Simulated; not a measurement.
**Strain and the band edges of Al2O3**

Aim: how do the band edges of Al2O3 move and split under small strains? The cell was relaxed beforehand at this level; its volume lies 1.6 % under that of the starting entry.

Program: an electronic-structure code. Level of theory: DFT PBEsol, scalar-relativistic, plane waves, PAW; PAW set soft_1. Results are calculated unless marked as measured.

## 1. Starting point

Symmetry: Pnnm, No. 58, orthorhombic system. The conventional cell has a = 4.666 Å, b = 9.666 Å, c = 3.003 Å, α = 90.00°, β = 90.00°, γ = 90.00°. Nearest to Al lie 4 O at 1.68 to 1.81 Å. O has 3 Al at 1.80 to 1.81 Å nearest. O has 2 Al at 1.68 Å nearest. Farther neighbours and most contacts between anions are not listed.

## 2. Tighter thresholds

The runs that follow take small differences, which need a base closer to rest than an ordinary relaxation gives.

input.yaml

```yaml
crystal:
  lattice:
    - [4.6656063963, 0.0, 0.0]
    - [0.0, 9.6659844424, 0.0]
    - [0.0, 0.0, 3.0032187296]
  atoms:
    - { symbol: Al, position: [0.4255899424, 0.3300895687, 0.5] }
    - { symbol: Al, position: [0.5744100576, 0.6699104313, 0.5] }
    - { symbol: Al, position: [-0.0744100576, 0.1699104313, 0.0] }
    - { symbol: Al, position: [1.0744100576, 0.8300895687, 0.0] }
    - { symbol: O, position: [0.746590593, 0.2255859151, 0.5] }
    - { symbol: O, position: [0.0, 0.0, 0.0] }
    - { symbol: O, position: [0.753409407, 0.7255859151, 0.0] }
    - { symbol: O, position: [0.246590593, 0.2744140849, 0.0] }
    - { symbol: O, position: [0.253409407, 0.7744140849, 0.5] }
    - { symbol: O, position: [0.5, 0.5, 0.5] }
kpoints:
  mp_grid: { grid: [4, 2, 6] }
hamiltonian:
  xc: pbesol
  pseudopotentials: { kind: paw, paw: { folder: soft_1 }, xc_functional: pbe }
scf:
  occupations: { method: fixed }
output:
  forces: true
  stress: true
  eigenvalues: true
basis:
  ecutwfc: 600.0
relax:
  adjacent_minimum: "off"
  f_tol: 0.001
  max_steps: 60
  cell: { stress_tol: 0.01 }
```

Run with:

```
$ dft run input.yaml --threads 4 --pin off --max-ram 10240MiB --backend cpu --events-out ev --progress --plain --runs-dir out
```

Numbers of over 12 decimals in the logs are rounded to 6 here.

The log of the run:

```text
Engine: dft, aarch64-unknown-linux-gnu
Pseudopotentials: kind: paw
Pseudopotential: Al, paw, valence charge 3, recommended cutoff 420 eV (normal), soft_1/Al.paw
Pseudopotential: O, paw, valence charge 6, recommended cutoff 420 eV (normal), soft_1/O.paw
Functional definition: PBEsol
  exchange = pbesol_x
  correlation = pbesol_c
Crystal: 10 atoms, lattice volume = 135.438 Å³
[...]
- { symbol: Al, position: [0.574443, 0.669919, 0.500000] }
    - { symbol: Al, position: [-0.074443, 0.169919, 0.0] }
    - { symbol: Al, position: [1.074443, 0.830081, 0.0] }
    - { symbol: O, position: [0.746572, 0.225597, 0.500000] }
    - { symbol: O, position: [0, 0, 0.0] }
    - { symbol: O, position: [0.753428, 0.725597, 0.0] }
    - { symbol: O, position: [0.246572, 0.274403, 0.0] }
    - { symbol: O, position: [0.253428, 0.774403, 0.500000] }
    - { symbol: O, position: [0.5, 0.5, 0.500000] }
[key lines of the parts left out:]
SCF converged after 8 iterations
Free energy (F): -5477.238900 eV
Fermi energy:    2.998724 eV
P = ⅓ Tr σ = 0.0008 GPa (0.008 kbar)
```

The job ended after 12 s (4 threads of Arm Neoverse V1, shared host; peak memory 0.6 GiB; 45 s of CPU time).

Little changed from the start: no atom moved by 0.005 Å and no cell edge by 0.1 %.

A gap read on the k-mesh alone can miss the band edges.

Numbers from this step:

- free energy: -5477.2389 eV
- pressure: 7.64e-4 GPa
- energy per atom: -547.7239 eV
- volume per atom: 13.54 Å³/atom
- VBM k: 0, 0, 0
- CBM k: 0, 0, 0
- gap on the ground-state mesh: 3.401 eV
- direct gap on the ground-state mesh: 3.401 eV

## 3. Curvature at the band edges

Central differences along 13 directions give the curvature at each extremum. Two step lengths are used, which the caption names.

input.yaml

```yaml
crystal:
  lattice:
    - [4.6659937952, 0.0, 0.0]
    - [0.0, 9.6643623695, 0.0]
    - [0.0, 0.0, 3.0030125363]
  atoms:
    - { symbol: Al, position: [0.4255566704, 0.3300809558, 0.5] }
    - { symbol: Al, position: [0.5744433296, 0.6699190442, 0.5] }
    - { symbol: Al, position: [-0.0744433296, 0.1699190442, 0.0] }
    - { symbol: Al, position: [1.0744433296, 0.8300809558, 0.0] }
    - { symbol: O, position: [0.7465715667, 0.2255973338, 0.5] }
    - { symbol: O, position: [0.0, 0.0, 0.0] }
    - { symbol: O, position: [0.7534284333, 0.7255973338, 0.0] }
    - { symbol: O, position: [0.2465715667, 0.2744026662, 0.0] }
    - { symbol: O, position: [0.2534284333, 0.7744026662, 0.5] }
    - { symbol: O, position: [0.5, 0.5, 0.5] }
kpoints:
  mp_grid: { grid: [4, 2, 6] }
hamiltonian:
  xc: pbesol
  pseudopotentials: { kind: paw, paw: { folder: soft_1 }, xc_functional: pbe }
scf:
  occupations: { method: gaussian, width: 0.01 }
  n_extra_bands: 16
output:
  eigenvalues: true
  eigenstates:
    kpoints:
      - [0.0, 0.0, 0.0]
      - [0.005940928, 0.0, 0.0]
      - [0.0, 0.012305048, 0.0]
      - [0.0, 0.0, 0.003823554]
      - [0.00420087, 0.008700983, 0.0]
      - [0.00420087, -0.008700983, 0.0]
      - [0.00420087, 0.0, 0.002703661]
      - [0.00420087, 0.0, -0.002703661]
      [... 98 more points cut here ...]
basis:
  ecutwfc: 600.0
checkpoint:
  read: start.run
  write: ck
  compress: false
  write_wavefunctions: false
  write_every: 100000
```

The log of the run:

```text
Warning: checkpoint.read: basis.xc_grid differs: saved 2, current 1 (points along each axis for each point of the dense box; where the key is left out runs that use forces, runs that use the stress, dielectric runs by a finite field, finite-displacement phonons, runs of phonons.displacement_patterns under a GGA or a meta-GGA, phonons by method: dfpt, dielectric runs by the response, runs on support functions, runs on [...]
[...]
--- Band table (eV; the first three rows and the last of 24) ---
  k-point 0: bands = [... 20 lower, 1.6770, 2.4540, 2.9385, 2.9987, 6.4001, 8.0694, 9.3060, 9.3907, ... 12 higher]
  k-point 1: bands = [... 20 lower, 1.8088, 2.3515, 2.4416, 2.5257, 7.3637, 8.7273, 9.6277, 10.2126, ... 12 higher]
  k-point 2: bands = [... 20 lower, 1.6274, 1.7807, 2.0635, 2.3700, 9.2091, 9.5307, 10.0533, 10.5830, ... 12 higher]
  k-point 23: bands = [... 20 lower, 1.4110, 1.4110, 2.1723, 2.1723, 9.9524, 9.9524, 11.0147, 11.0147, ... 12 higher]
[key lines of the parts left out:]
SCF converged after 3 iterations
Free energy (F): -5477.239032 eV
Fermi energy:    4.699431 eV
```

Wall time 12 s (4 threads); peak memory 0.74 GiB; 45 s of CPU time.

Numbers from this step:

* free energy: -5477.2390 eV
* gap: 3.401 eV
* least direct gap at the extrema: 3.401 eV

Principal masses from central differences at 0.008 and 0.03 1/Å; none where several bands meet, where no mass tensor could be fitted or where the gap at the point is too small for a parabola. Band extrema:

```tsv
band	point	k1	k2	k3	valleys in the zone	degeneracy	E - E_VBM (eV)	direct gap there (eV)	m1 (m_e)	m2 (m_e)	m3 (m_e)	DOS mass of one valley (m_e)	conductivity mass (m_e)	non-parabolicity (1/eV)
conduction	Γ	0	0	0	1	1	3.401	3.401	0.393	0.445	0.505	0.445	0.443	-
valence	Γ	0	0	0	1	1	0	3.401	-	-	-	-	-	-
```

The refined gap is 3.401 eV, within a few meV of the value on the ground-state mesh.

## 4. Strained cell: uniform, +0.5 %

Uniform scaling of the cell gives the volume potentials and the stiffness against it.

The cell differs from the one that the last finished run ended in (a 4.666 → 4.689 Å, b 9.664 → 9.713 Å, c 3.003 → 3.018 Å).

input.yaml

```yaml
crystal:
  lattice:
    - [4.6893237642, 0.0, 0.0]
    - [0.0, 9.7126841814, 0.0]
    - [0.0, 0.0, 3.018027599]
  atoms:
    - { symbol: Al, position: [0.4255566704, 0.3300809558, 0.5] }
    - { symbol: Al, position: [0.5744433296, 0.6699190442, 0.5] }
    - { symbol: Al, position: [-0.0744433296, 0.1699190442, 0.0] }
    - { symbol: Al, position: [1.0744433296, 0.8300809558, 0.0] }
    - { symbol: O, position: [0.7465715667, 0.2255973338, 0.5] }
    - { symbol: O, position: [0.0, 0.0, 0.0] }
    - { symbol: O, position: [0.7534284333, 0.7255973338, 0.0] }
    - { symbol: O, position: [0.2465715667, 0.2744026662, 0.0] }
    - { symbol: O, position: [0.2534284333, 0.7744026662, 0.5] }
    - { symbol: O, position: [0.5, 0.5, 0.5] }
kpoints:
  mp_grid: { grid: [4, 2, 6] }
hamiltonian:
  xc: pbesol
  pseudopotentials: { kind: paw, paw: { folder: soft_1 }, xc_functional: pbe }
scf:
  occupations: { method: gaussian, width: 0.01 }
  n_extra_bands: 10
output:
  forces: true
  stress: true
  eigenvalues: true
  eigenstates: { kpoints: [[0.0, 0.0, 0.0], [0.0, 0.0, 0.0]] }
  write_potential: true
  volumetric_format: npy
basis:
  ecutwfc: 600.0
relax:
  adjacent_minimum: "off"
  f_tol: 0.002
  max_steps: 30
```

The log of the run:

```text
[...]
- { symbol: Al, position: [0.560518, 0.670721, 0.500000] }
    - { symbol: Al, position: [-0.060518, 0.170721, 0] }
    - { symbol: Al, position: [1.060518, 0.829279, 0] }
    - { symbol: O, position: [0.765073, 0.228981, 0.500000] }
    - { symbol: O, position: [0, 0, 0] }
    - { symbol: O, position: [0.734927, 0.728981, 0] }
    - { symbol: O, position: [0.265073, 0.271019, 0] }
    - { symbol: O, position: [0.234927, 0.771019, 0.500000] }
    - { symbol: O, position: [0.5, 0.5, 0.500000] }
[key lines of the parts left out:]
SCF converged after 6 iterations
Free energy (F): -5477.231025 eV
Fermi energy:    4.544740 eV
P = ⅓ Tr σ = -1.3168 GPa (-13.168 kbar)
```

It took 21 s on 4 threads; peak memory 0.6 GiB.

Relaxation path:

```tsv
step	energy less that of the first step (eV)	largest force component (eV/Å)
1	0.0000	0.0676
2	-0.0028	0.0391
3	-0.0055	0.0849
4	-0.0046	0.1682
5	-0.0061	0.0033
6	-0.0061	0.0005
```

Relaxation step 4 was tried and not accepted.

The run keeps the 8 symmetry operations that it works with, so distortions that break them were not tested.

The atoms that moved most (Å):

```tsv
atom	dx	dy	dz	length
O5	0.087	0.033	0.000	0.093
O8	0.087	-0.033	0.000	0.093
O7	-0.087	0.033	0.000	0.093
O9	-0.087	-0.033	0.000	0.093
Al4	-0.065	-0.008	0.000	0.066
Al1	0.065	-0.008	0.000	0.066
Al3	0.065	0.008	0.000	0.066
Al2	-0.065	0.008	0.000	0.066
```

Final coordinates:

```
Al O
1.0
     4.68932    0.00000    0.00000
     0.00000    9.71268    0.00000
     0.00000    0.00000    3.01803
Al O
4 6
Direct
  0.43948 0.32928 0.50000
  0.56052 0.67072 0.50000
  0.93948 0.17072 0.00000
  0.06052 0.82928 0.00000
  0.76507 0.22898 0.50000
  0.00000 0.00000 0.00000
  0.73493 0.72898 0.00000
  0.26507 0.27102 0.00000
  0.23493 0.77102 0.50000
  0.50000 0.50000 0.50000
```

From the run's Fermi level; bands 1 to 24 are filled. Levels at the listed points:

```tsv
k1	k2	k3	band 22 (eV)	band 23 (eV)	band 24 (eV)	band 25 (eV)	band 26 (eV)	band 27 (eV)
0	0	0	-2.209	-1.743	-1.684	1.684	3.308	4.593
0	0	0	-2.209	-1.743	-1.684	1.684	3.308	4.593
```

The pressure is -1.32 GPa.

First to last step the energy falls by 0.006 eV; the largest move, 0.09 Å, is that of O5 and 3 other atoms alike.

## 5. Strained cell: uniform, -0.5 %

The opposite sign, so that central differences cancel the even orders.

The cell differs from the one that the last finished run ended in (a 4.689 → 4.643 Å, b 9.713 → 9.616 Å, c 3.018 → 2.988 Å).

Changes to input.yaml since step 4:

```diff
@@ -2,5 +2,5 @@
   lattice:
-    - [4.6893237642, 0.0, 0.0]
-    - [0.0, 9.7126841814, 0.0]
-    - [0.0, 0.0, 3.018027599]
+    - [4.6426638262, 0.0, 0.0]
+    - [0.0, 9.6160405577, 0.0]
+    - [0.0, 0.0, 2.9879974736]
   atoms:
```

The log of the run:

```text
[...]
Crystal: 10 atoms, lattice volume = 133.396 Å³
Basis set: ecut = 600 eV, 4423 PW (Γ), exchange–correlation on 80×160×48 points (8 copies of the dense FFT grid, shifted against one another)
Bands: 34, of which v1, the nominal top of the filled ones, is band 24 counted from 1 (23 counted from 0)
Symmetry: 8 space group operations
[...]
- { symbol: Al, position: [-0.089869, 0.168846, 0.0] }
    - { symbol: Al, position: [1.089869, 0.831154, 0.0] }
    - { symbol: O, position: [0.725671, 0.221612, 0.500000] }
    - { symbol: O, position: [0, 0, 0.0] }
    - { symbol: O, position: [0.774329, 0.721612, 0.0] }
    - { symbol: O, position: [0.225671, 0.278388, 0.0] }
    - { symbol: O, position: [0.274329, 0.778388, 0.500000] }
    - { symbol: O, position: [0.5, 0.500000, 0.500000] }
[key lines of the parts left out:]
SCF converged after 6 iterations
Free energy (F): -5477.232776 eV
Fermi energy:    4.850441 eV
P = ⅓ Tr σ = 0.9308 GPa (9.308 kbar)
```

Wall time 21 s (4 threads); peak memory 0.6 GiB; 80 s of CPU time.

Relaxation path:

```tsv
step	energy less that of the first step (eV)	largest force component (eV/Å)
1	0.0000	0.0702
2	-0.0030	0.0350
3	-0.0045	0.0715
4	-0.0079	0.0693
5	-0.0082	0.0026
6	-0.0082	0.0025
7	-0.0082	0.0005
```

Forces are held to the 8 operations that the run works with; a distortion that breaks them can't arise in this run.

The atoms that moved most (Å):

```tsv
atom	dx	dy	dz	length
O9	0.097	0.038	0.000	0.104
O8	-0.097	0.038	0.000	0.104
O7	0.097	-0.038	0.000	0.104
O5	-0.097	-0.038	0.000	0.104
Al2	0.072	-0.010	0.000	0.072
Al3	-0.072	-0.010	0.000	0.072
Al1	-0.072	0.010	0.000	0.072
Al4	0.072	0.010	0.000	0.072
```

The relaxed structure:

```cif
data_structure
_symmetry_space_group_name_H-M 'P 1'
_symmetry_Int_Tables_number 1
_cell_length_a 4.6427
_cell_length_b 9.6160
_cell_length_c 2.9880
_cell_angle_alpha 90.000
_cell_angle_beta 90.000
_cell_angle_gamma 90.000
_cell_volume 133.40
loop_
_atom_site_label
_atom_site_type_symbol
_atom_site_fract_x
_atom_site_fract_y
_atom_site_fract_z
_atom_site_occupancy
Al1 Al 0.41013 0.33115 0.50000 1
Al2 Al 0.58987 0.66885 0.50000 1
Al3 Al 0.91013 0.16885 0.00000 1
Al4 Al 0.08987 0.83115 0.00000 1
O5 O 0.72567 0.22161 0.50000 1
O6 O 0.00000 0.00000 0.00000 1
O7 O 0.77433 0.72161 0.00000 1
O8 O 0.22567 0.27839 0.00000 1
O9 O 0.27433 0.77839 0.50000 1
O10 O 0.50000 0.50000 0.50000 1
```

From the run's Fermi level; bands 1 to 24 are filled. Levels at the listed points:

```tsv
k1	k2	k3	band 22 (eV)	band 23 (eV)	band 24 (eV)	band 25 (eV)	band 26 (eV)	band 27 (eV)
0	0	0	-2.287	-1.77	-1.708	1.708	3.431	4.547
0	0	0	-2.287	-1.77	-1.708	1.708	3.431	4.547
```

The pressure is 0.93 GPa.

## 6. Strained cell: along x, +0.5 %

A stretch along x gives the potentials and stresses for that axis.

The cell differs from the one that the last finished run ended in (a 4.643 → 4.689 Å, b 9.616 → 9.664 Å, c 2.988 → 3.003 Å).

Changes to input.yaml since step 5:

```diff
@@ -2,5 +2,5 @@
   lattice:
-    - [4.6426638262, 0.0, 0.0]
-    - [0.0, 9.6160405577, 0.0]
-    - [0.0, 0.0, 2.9879974736]
+    - [4.6893237642, 0.0, 0.0]
+    - [0.0, 9.6643623695, 0.0]
+    - [0.0, 0.0, 3.0030125363]
   atoms:
```

The log of the run:

```text
[...]
Crystal: 10 atoms, lattice volume = 136.094 Å³
Basis set: ecut = 600 eV, 4515 PW (Γ), exchange–correlation on 80×160×48 points (8 copies of the dense FFT grid, shifted against one another)
Bands: 34, of which v1, the nominal top of the filled ones, is band 24 counted from 1 (23 counted from 0)
Symmetry: 8 space group operations
[...]
- { symbol: Al, position: [-0.068810, 0.170491, 0.0] }
    - { symbol: Al, position: [1.068810, 0.829509, 0.0] }
    - { symbol: O, position: [0.753861, 0.227218, 0.500000] }
    - { symbol: O, position: [-2.265823778574308e-19, 0, 0.0] }
    - { symbol: O, position: [0.746139, 0.727218, 0.0] }
    - { symbol: O, position: [0.253861, 0.272782, 0.0] }
    - { symbol: O, position: [0.246139, 0.772782, 0.500000] }
    - { symbol: O, position: [0.5, 0.500000, 0.500000] }
[key lines of the parts left out:]
SCF converged after 4 iterations
Free energy (F): -5477.238148 eV
Fermi energy:    4.655957 eV
P = ⅓ Tr σ = -0.2621 GPa (-2.621 kbar)
```

Run time: 15 s. Hardware: 4 threads; peak memory 0.6 GiB; 58 s of CPU time.

Relaxation path:

```tsv
step	energy less that of the first step (eV)	largest force component (eV/Å)
1	0.0000	0.0594
2	-0.0005	0.0350
3	-0.0012	0.0055
4	-0.0012	0.0027
5	-0.0012	0.0007
```

Forces are held to the 8 operations that the run works with; a distortion that breaks them can't arise in this run.

The atoms that moved most (Å):

```tsv
atom	dx	dy	dz	length
O5	0.034	0.016	0.000	0.038
O8	0.034	-0.016	0.000	0.038
O7	-0.034	0.016	0.000	0.038
O9	-0.034	-0.016	0.000	0.038
Al4	-0.026	-0.006	0.000	0.027
Al1	0.026	-0.006	0.000	0.027
Al2	-0.026	0.006	0.000	0.027
Al3	0.026	0.006	0.000	0.027
```

The relaxed structure:

```xyz
10
Lattice="4.6893 0.0000 0.0000 0.0000 9.6644 0.0000 0.0000 0.0000 3.0030" Properties=species:S:1:pos:R:3 pbc="T T T"
Al    2.0220    3.1845    1.5015
Al    2.6673    6.4799    1.5015
Al   -0.3227    1.6477    0.0000
Al    5.0120    8.0167    0.0000
O     3.5351    2.1959    1.5015
O     0.0000    0.0000    0.0000
O     3.4989    7.0281    0.0000
O     1.1904    2.6363    0.0000
O     1.1542    7.4684    1.5015
O     2.3447    4.8322    1.5015
```

From the run's Fermi level; bands 1 to 24 are filled. Levels at the listed points:

```tsv
k1	k2	k3	band 22 (eV)	band 23 (eV)	band 24 (eV)	band 25 (eV)	band 26 (eV)	band 27 (eV)
0	0	0	-2.238	-1.754	-1.694	1.694	3.344	4.617
0	0	0	-2.238	-1.754	-1.694	1.694	3.344	4.617
```

## 7. Strained cell: along x, -0.5 %

The same strain reversed: the difference of the two runs gives the linear term.

The cell differs from the one that the last finished run ended in (a 4.689 → 4.643 Å).

Changes to input.yaml since step 6:

```diff
@@ -2,3 +2,3 @@
   lattice:
-    - [4.6893237642, 0.0, 0.0]
+    - [4.6426638262, 0.0, 0.0]
     - [0.0, 9.6643623695, 0.0]
```

The log of the run:

```text
[...]
Crystal: 10 atoms, lattice volume = 134.740 Å³
Basis set: ecut = 600 eV, 4467 PW (Γ), exchange–correlation on 80×160×48 points (8 copies of the dense FFT grid, shifted against one another)
Bands: 34, of which v1, the nominal top of the filled ones, is band 24 counted from 1 (23 counted from 0)
Symmetry: 8 space group operations
[...]
- { symbol: Al, position: [0.580107, 0.669332, 0.5] }
    - { symbol: Al, position: [-0.080107, 0.169332, 0.0] }
    - { symbol: Al, position: [1.080107, 0.830668, 0.0] }
    - { symbol: O, position: [0.739172, 0.223964, 0.5] }
    - { symbol: O, position: [0, 0, 0.0] }
    - { symbol: O, position: [0.760828, 0.723964, 0.0] }
    - { symbol: O, position: [0.239172, 0.276036, 0.0] }
    - { symbol: O, position: [0.260828, 0.776036, 0.5] }
    - { symbol: O, position: [0.5, 0.5, 0.5] }
[key lines of the parts left out:]
SCF converged after 5 iterations
Free energy (F): -5477.238218 eV
Fermi energy:    4.742485 eV
P = ⅓ Tr σ = 0.2136 GPa (2.136 kbar)
```

Run time: 15 s. Hardware: 4 threads; peak memory 0.6 GiB; 56 s of CPU time.

Relaxation path:

```tsv
step	energy less that of the first step (eV)	largest force component (eV/Å)
1	0.0000	0.0619
2	-0.0005	0.0368
3	-0.0013	0.0102
4	-0.0013	0.0083
5	-0.0013	0.0004
```

The run keeps the 8 symmetry operations that it works with, so distortions that break them were not tested.

The atoms that moved most (Å):

```tsv
atom	dx	dy	dz	length
O9	0.034	0.016	0.000	0.038
O7	0.034	-0.016	0.000	0.038
O8	-0.034	0.016	0.000	0.038
O5	-0.034	-0.016	0.000	0.038
Al4	0.026	0.006	0.000	0.027
Al2	0.026	-0.006	0.000	0.027
Al3	-0.026	-0.006	0.000	0.027
Al1	-0.026	0.006	0.000	0.027
```

Final coordinates:

```xyz
10
Lattice="4.6427 0.0000 0.0000 0.0000 9.6644 0.0000 0.0000 0.0000 3.0030" Properties=species:S:1:pos:R:3 pbc="T T T"
Al    1.9494    3.1957    1.5015
Al    2.6932    6.4687    1.5015
Al   -0.3719    1.6365    0.0000
Al    5.0146    8.0279    0.0000
O     3.4317    2.1645    1.5015
O     0.0000    0.0000    0.0000
O     3.5323    6.9967    0.0000
O     1.1104    2.6677    0.0000
O     1.2109    7.4999    1.5015
O     2.3213    4.8322    1.5015
```

From the run's Fermi level; bands 1 to 24 are filled. Levels at the listed points:

```tsv
k1	k2	k3	band 22 (eV)	band 23 (eV)	band 24 (eV)	band 25 (eV)	band 26 (eV)	band 27 (eV)
0	0	0	-2.254	-1.766	-1.706	1.706	3.395	4.582
0	0	0	-2.254	-1.766	-1.706	1.706	3.395	4.582
```

From the first step to the last the energy fell by 0.001 eV, and the largest move was 0.038 Å (O9 and 3 other atoms alike).

(Part 1 of 2 ends here.)

[Launcher and loader lines and one remark on files are left out of these logs.]

[Logs are printed without paths, hosts, clocks, repeated set-up lines and the standing remarks that a program may print on its own settings, such as how far it seeks lower states.]

[Hosts, paths, dates, database ids (printed as entryN), source tags and the programs' standing remarks are cut or masked in the printed files.]
